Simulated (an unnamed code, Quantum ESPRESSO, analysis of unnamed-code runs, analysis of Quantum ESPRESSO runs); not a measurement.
# Cr on the Ga site in GaAs: charge-transition level, QE: PBE (Quantum ESPRESSO), part 2 of 4

Subject: Cr on the Ga site in GaAs. Wanted: its charge-transition level, in one set-up (QE: PBE, GBRV 1.5 PBE, 32-site cell, PBE lattice, k: the single point 1/4 1/4 1/4 then 2x2x2 shifted, start relaxed with the unnamed code). The model is a cell of 32 host atoms with 1 Ga taken out and 1 Cr put in. The level is the Fermi energy at which two charge states have equal formation energy, after a correction for the images of the charge. Other potentials or another program check that the number doesn't hang on one set of files.

Quantum ESPRESSO 7.5; QE: PBE, GBRV 1.5 PBE, 32-site cell, PBE lattice, k: the single point 1/4 1/4 1/4 then 2x2x2 shifted, start relaxed with the unnamed code.

So far: Set-up; Relaxation, charge 0.

## Step 3: Single point, charge 0

The relaxed structure is kept, and the final numbers are taken at the final level and k-points.

This step: Quantum ESPRESSO plane-wave DFT, PBE, GBRV 1.5 PBE potentials; single point of a defect supercell.

Contents of pw.in:

```
&CONTROL
  calculation = 'scf'
  prefix = 'pwscf'
  outdir = './tmp'
  pseudo_dir = './pseudo'
  tprnfor = .true.
  disk_io = 'low'
/
&SYSTEM
  ibrav = 0
  nat = 32
  ntyp = 3
  ecutwfc = 45
  ecutrho = 360
  nbnd = 195
  occupations = 'smearing'
  smearing = 'fd'
  degauss = 0.00073499
  nspin = 2
  starting_magnetization(1) = 0.0263
  starting_magnetization(2) = 0.0357
  starting_magnetization(3) = 0.1
  tot_magnetization = 3
  nosym = .true.
/
&ELECTRONS
  conv_thr = 3d-08
  electron_maxstep = 100
  mixing_beta = 0.3
/
ATOMIC_SPECIES
Ga    69.7230 ga_pbe_v1.4.uspp.F.UPF
Cr    51.9961 cr_pbe_v1.5.uspp.F.UPF
As    74.9216 as_pbe_v1.uspp.F.UPF
CELL_PARAMETERS angstrom
  -5.7369015769    5.7369015769   -5.7369015769
   5.7369015769    5.7369015769    5.7369015769
   5.7369015769   -5.7369015769   -5.7369015769
ATOMIC_POSITIONS crystal
Ga    -0.0008498385   -0.0039393560   -0.0033802773
Ga    -0.0012557298    0.2465953856    0.7449805425
[... 3 atom lines left out ...]
Ga     0.2490454465    0.2537283509    0.4939438967
Cr     0.2506700422    0.5011605500    0.2498289823
Ga     0.2490584619    0.7444331589    0.0030554773
[... 1 atom line left out ...]
Ga     0.4985727226    0.2460914499    0.2462620856
Ga     0.4988372023    0.4968532860   -0.0044186785
Ga     0.5001584244    0.7540318155    0.7537801799
[... 1 atom line left out ...]
Ga     0.7585222151    0.2554512951    0.0049481003
[... 1 atom line left out ...]
Ga     0.7401120667    0.7462948986    0.4958377605
[... 2 atom lines left out ...]
As     0.0101204942    0.5088370670    0.2585916737
[... 2 atom lines left out ...]
As     0.2484320661    0.2511616740    0.2398618939
As     0.2482290364    0.4898828342   -0.0004763038
[... 4 atom lines left out ...]
As     0.4893270708    0.7496923652    0.4995774823
[... 3 atom lines left out ...]
As     0.7455250988    0.7488319137    0.2481244524
K_POINTS automatic
2 2 2 1 1 1
```

Contents of pp_potential.in:

```
&INPUTPP
  prefix = 'pwscf'
  outdir = './tmp'
  filplot = 'potential.dat'
  plot_num = 11
/
&PLOT
  nfile = 1
  filepp(1) = 'potential.dat'
  iflag = 3
  output_format = 6
  fileout = 'potential.cube'
/
```

Launch:

```
$ OMP_NUM_THREADS=1 mpirun -n 8 pw.x -nk 2 -in pw.in > pw.out
$ OMP_NUM_THREADS=1 mpirun -n 8 pp.x -in pp_potential.in > pp_potential.out
```

The program printed:

```text
[banner, memory and clock lines left out]
          URL

     one sub-group per band group will be used

     bravais-lattice index     =            0
     lattice parameter (alat)  =      18.7775  a.u.
     unit-cell volume          =    5096.6967 (a.u.)^3
     number of atoms/cell      =           32
     number of atomic types    =            3
     number of electrons       =       379.00 (up: 191.00, down: 188.00)
     number of Kohn-Sham states=          195
     kinetic-energy cutoff     =      45.0000  Ry
     charge density cutoff     =     360.0000  Ry
     scf convergence threshold =      3.0E-08
     mixing beta               =       0.3000
     number of iterations used =            8  plain     mixing
     Exchange-correlation= SLA  PW   PBE  PBE
                           (   1   4   3   4   0   0   0)

     celldm(1)=  18.777462  celldm(2)=   0.000000  celldm(3)=   0.000000
     celldm(4)=   0.000000  celldm(5)=   0.000000  celldm(6)=   0.000000

     crystal axes: (cart. coord. in units of alat)
               a(1) = (  -0.577350   0.577350  -0.577350 )
               a(2) = (   0.577350   0.577350   0.577350 )
               a(3) = (   0.577350  -0.577350  -0.577350 )

     reciprocal axes: (cart. coord. in units 2 pi/alat)
               b(1) = (  0.000000  0.866025 -0.866025 )
               b(2) = (  0.866025  0.866025 -0.000000 )
               b(3) = (  0.866025  0.000000 -0.866025 )

     PseudoPot. # 1 for Ga read from file:
     ga_pbe_v1.4.uspp.F.UPF
     Pseudo is Ultrasoft + core correction, Zval = 19.0
     Generated by new atomic code, or converted to UPF format
     Using radial grid of  871 points,  6 beta functions with:
                l(1) =   0
                l(2) =   0
                l(3) =   1
                l(4) =   1
                l(5) =   2
                l(6) =   2
     Q(r) pseudized with  8 coefficients,  rinner =    1.250   1.250   1.250
                                                       1.250   1.250

     PseudoPot. # 2 for Cr read from file:
     cr_pbe_v1.5.uspp.F.UPF
     Pseudo is Ultrasoft + core correction, Zval = 14.0
     Generated by new atomic code, or converted to UPF format
     Using radial grid of  857 points,  6 beta functions with:
                l(1) =   0
                l(2) =   0
                l(3) =   1
                l(4) =   1
[...]
Q(r) pseudized with  8 coefficients,  rinner =    0.950   0.950   0.950
                                                       0.950   0.950

     PseudoPot. # 3 for As read from file:
     as_pbe_v1.uspp.F.UPF
     Pseudo is Ultrasoft + core correction, Zval =  5.0
     Generated by new atomic code, or converted to UPF format
     Using radial grid of  875 points,  6 beta functions with:
[...]
l(2) =   0
                l(3) =   1
                l(4) =   1
                l(5) =   2
                l(6) =   2
     Q(r) pseudized with  8 coefficients,  rinner =    1.300   1.300   1.300
                                                       1.300   1.300

     atomic species   valence    mass     pseudopotential
     Ga               19.00    69.72300     Ga( 1.00)
     Cr               14.00    51.99610     Cr( 1.00)
     As                5.00    74.92160     As( 1.00)

     Starting magnetic structure
     atomic species   magnetization
     Ga              0.026
     Cr              0.036
     As              0.100

     No symmetry found

   Cartesian axes

     site n.     atom                  positions (alat units)
         1        Ga     tau(   1) = (  -0.0037353  -0.0008134   0.0001679  )
         2        Ga     tau(   2) = (   0.5732116  -0.2884678  -0.2870178  )
         3        Ga     tau(   3) = (   0.5811440  -0.0006096   0.0013689  )
         4        Ga     tau(   4) = (   0.5810026   0.2877671   0.2897527  )
         5        Ga     tau(   5) = (   0.2887894  -0.2888412  -0.5764144  )
         6        Ga     tau(   6) = (   0.2878823   0.0050979  -0.2824750  )
         7        Cr     tau(   7) = (   0.2888596   0.2898308   0.0003819  )
         8        Ga     tau(   8) = (   0.2877688   0.5718286   0.2842406  )
         9        Ga     tau(   9) = (   0.0043478   0.0003046  -0.5772507  )
        10        Ga     tau(  10) = (  -0.0035906   0.2877526  -0.2879496  )
        11        Ga     tau(  11) = (  -0.0036965   0.5774133   0.0014057  )
        12        Ga     tau(  12) = (   0.5817691   0.2889119  -0.2886213  )
        13        Ga     tau(  13) = (  -0.2885484   0.2885305  -0.5764222  )
        14        Ga     tau(  14) = (  -0.2875913   0.5825611  -0.2933049  )
        15        Ga     tau(  15) = (   0.2887923   0.2885700  -0.5764364  )
        16        Ga     tau(  16) = (   0.2898417   0.5719054  -0.2827024  )
        17        As     tau(  17) = (   0.4301404  -0.4354036  -0.4301522  )
        18        As     tau(  18) = (   0.4322690  -0.1426706  -0.1411917  )
        19        As     tau(  19) = (   0.4372321   0.1503223   0.1386362  )
        20        As     tau(  20) = (   0.4323252   0.4305655   0.4319035  )
        21        As     tau(  21) = (   0.1474572  -0.1424794  -0.4299998  )
        22        As     tau(  22) = (   0.1400603   0.1499563  -0.1369084  )
[...]
estimated scf accuracy    <       0.00000147 Ry

     total magnetization       =     3.00 Bohr mag/cell
     absolute magnetization    =     3.97 Bohr mag/cell

     iteration # 20     ecut=    45.00 Ry     beta= 0.30
     Davidson diagonalization with overlap
     ethr =  3.88E-10,  avg # of iterations =  4.6

     negative rho (up, down):  0.000E+00 3.954E-03

     total energy              =   -7050.68061627 Ry
     estimated scf accuracy    <       0.00000025 Ry

     total magnetization       =     3.00 Bohr mag/cell
     absolute magnetization    =     3.98 Bohr mag/cell

     iteration # 21     ecut=    45.00 Ry     beta= 0.30
     Davidson diagonalization with overlap
     ethr =  6.70E-11,  avg # of iterations =  5.2

     negative rho (up, down):  0.000E+00 3.953E-03

     total energy              =   -7050.68061644 Ry
     estimated scf accuracy    <       0.00000016 Ry

     total magnetization       =     3.00 Bohr mag/cell
     absolute magnetization    =     3.98 Bohr mag/cell

     iteration # 22     ecut=    45.00 Ry     beta= 0.30
     Davidson diagonalization with overlap
     ethr =  4.18E-11,  avg # of iterations =  4.4

     negative rho (up, down):  0.000E+00 3.953E-03

     Magnetic moment per site  (integrated on atomic sphere of radius R)
     atom   1 (R=0.103)  charge= 17.0741  magn=  0.0059
     atom   2 (R=0.103)  charge= 17.0748  magn=  0.0058
     atom   3 (R=0.103)  charge= 17.0734  magn=  0.0058
     atom   4 (R=0.103)  charge= 17.0726  magn=  0.0056
     atom   5 (R=0.103)  charge= 17.0694  magn=  0.0022
     atom   6 (R=0.103)  charge= 17.0636  magn=  0.0062
     atom   7 (R=0.101)  charge= 12.0026  magn=  2.7812
     atom   8 (R=0.103)  charge= 17.0634  magn=  0.0061
     atom   9 (R=0.103)  charge= 17.0739  magn=  0.0056
     atom  10 (R=0.103)  charge= 17.0724  magn=  0.0055
[...]
atom  28 (R=0.101)  charge=  2.7001  magn= -0.0600
     atom  29 (R=0.101)  charge=  2.6887  magn= -0.0021
     atom  30 (R=0.101)  charge=  2.6882  magn= -0.0023
     atom  31 (R=0.101)  charge=  2.6874  magn= -0.0023
     atom  32 (R=0.101)  charge=  2.6868  magn= -0.0024

     End of self-consistent calculation

 ------ SPIN UP ------------

          k = 0.4330 0.4330-0.4330 ( 25972 PWs)   bands (ev):

   -87.5353 -87.5348 -87.5341 -87.5339 -87.5310 -87.5305 -87.5302 -87.5298
   -87.5297 -87.5295 -87.5292 -87.5289 -87.5289 -87.5287 -87.5287 -87.5284
   -87.5279 -87.5276 -87.5274 -87.5273 -87.5257 -87.5254 -87.5254 -87.5245
   -87.5245 -87.5239 -87.5237 -87.5236 -87.5235 -87.5234 -87.5231 -87.5231
   -87.5230 -87.5227 -87.5221 -87.5220 -87.5214 -87.5211 -87.5210 -87.5210
   -87.5208 -87.5185 -87.5181 -87.5173 -87.5173 -65.8681 -37.2338 -37.2311
   -37.2240  -8.0137  -8.0132  -8.0126  -8.0121  -8.0117  -8.0115  -8.0088
    -8.0086  -8.0078  -7.9915  -7.9904  -7.9903  -7.9674  -7.9609  -7.9608
    -7.9580  -7.9249  -7.9239  -7.9237  -7.9236  -7.9213  -7.9198  -7.9198
    -7.9183  -7.9086  -7.9084  -7.9079  -7.9078  -7.9074  -7.9070  -7.9061
[...]
7.3282   8.0876   8.1172

          k = 0.0000 0.4330 0.0000 ( 26027 PWs)   bands (ev):

[...]
7.1989   8.3834   8.7215

          k = 0.0000 0.0000-0.4330 ( 26027 PWs)   bands (ev):

[...]
7.2002   8.3831   8.7214

          k =-0.4330 0.0000 0.0000 ( 26027 PWs)   bands (ev):

[...]
7.1739   8.3598   8.7668

 ------ SPIN DOWN ----------

          k = 0.4330 0.4330-0.4330 ( 25972 PWs)   bands (ev):

[...]
8.0978   8.3500   8.4846

          k = 0.0000 0.4330 0.0000 ( 26027 PWs)   bands (ev):

[...]
8.3755   8.5436   8.8117

          k = 0.0000 0.0000-0.4330 ( 26027 PWs)   bands (ev):

[...]
8.3757   8.5433   8.8119

          k =-0.4330 0.0000 0.0000 ( 26027 PWs)   bands (ev):

[...]
2.1059   2.1163   3.0996   3.1382   3.2185   3.2188   3.3273   3.7526
     3.9072   3.9248   3.9249   4.4126   4.4132   4.4340   4.4556   4.4559
     4.4690   4.4866   4.5234   4.5236   4.5626   4.6302   4.7042   4.7630
     4.7634   5.1159   5.4444   5.4913   5.4966   5.4978   5.5756   5.6336
     5.6348   5.6407   6.0525   6.0529   7.9279   8.0613   8.2992   8.3229
     8.3238   8.5186   8.8027

     the spin up/dw Fermi energies are     6.9917    7.4034 ev

!    total energy              =   -7050.68061646 Ry
     estimated scf accuracy    <       0.00000003 Ry
     smearing contrib. (-TS)   =      -0.00025470 Ry
     internal energy E=F+TS    =   -7050.68036176 Ry

     The total energy is F=E-TS. E is the sum of the following terms:
     one-electron contribution =   -6309.32330159 Ry
     hartree contribution      =    3272.18951547 Ry
     xc contribution           =   -1255.64575200 Ry
     ewald contribution        =   -2757.90082364 Ry

     total magnetization       =     3.00 Bohr mag/cell
     absolute magnetization    =     3.98 Bohr mag/cell

     convergence has been achieved in  22 iterations

     negative rho (up, down):  0.000E+00 3.953E-03

     Forces acting on atoms (cartesian axes, Ry/au):

     atom    1 type  1   force =    -0.00070621   -0.00052550    0.00212891
     atom    2 type  1   force =    -0.00049541   -0.00223621    0.00052206
     atom    3 type  1   force =     0.00060819   -0.00053744   -0.00164237
     atom    4 type  1   force =     0.00066840    0.00167919    0.00048215
     atom    5 type  1   force =    -0.00000601   -0.00010121   -0.00007067
     atom    6 type  1   force =    -0.00219699   -0.00027240   -0.00027561
     atom    7 type  2   force =    -0.00004394   -0.00109082    0.00036896
     atom    8 type  1   force =    -0.00209854    0.00018679    0.00012905
     atom    9 type  1   force =     0.00025564    0.00047773    0.00221629
     atom   10 type  1   force =    -0.00042248    0.00163456   -0.00050676
[...]
atom   28 type  3   force =    -0.00709911    0.00529325   -0.00453289
     atom   29 type  3   force =    -0.00114012    0.00063078    0.00083854
     atom   30 type  3   force =    -0.00107592   -0.00072360   -0.00071748
     atom   31 type  3   force =    -0.00128709    0.00094572    0.00071868
     atom   32 type  3   force =    -0.00119403   -0.00061150   -0.00088976

     Total force =     0.020788     Total SCF correction =     0.000933
```

Hardware: 8 MPI ranks of Arm Neoverse N1, shared host.

This step gave:

```yaml
total_moment: 3.000 μB
integral_of_the_absolute_spin_density: 3.981 μB
```

(Part 2 of 4 ends here.)

[Logs are printed without paths, hosts, clocks, repeated set-up lines and the standing remarks that a program may print on its own settings, such as how far it seeks lower states.]

[Hosts, paths, dates, database ids (printed as entryN), source tags and the programs' standing remarks are cut or masked in the printed files.]

[For some hosts the program warned that the k-mesh of the response run may be too coarse for force constants and the static dielectric constant; such warnings are not shown here.]
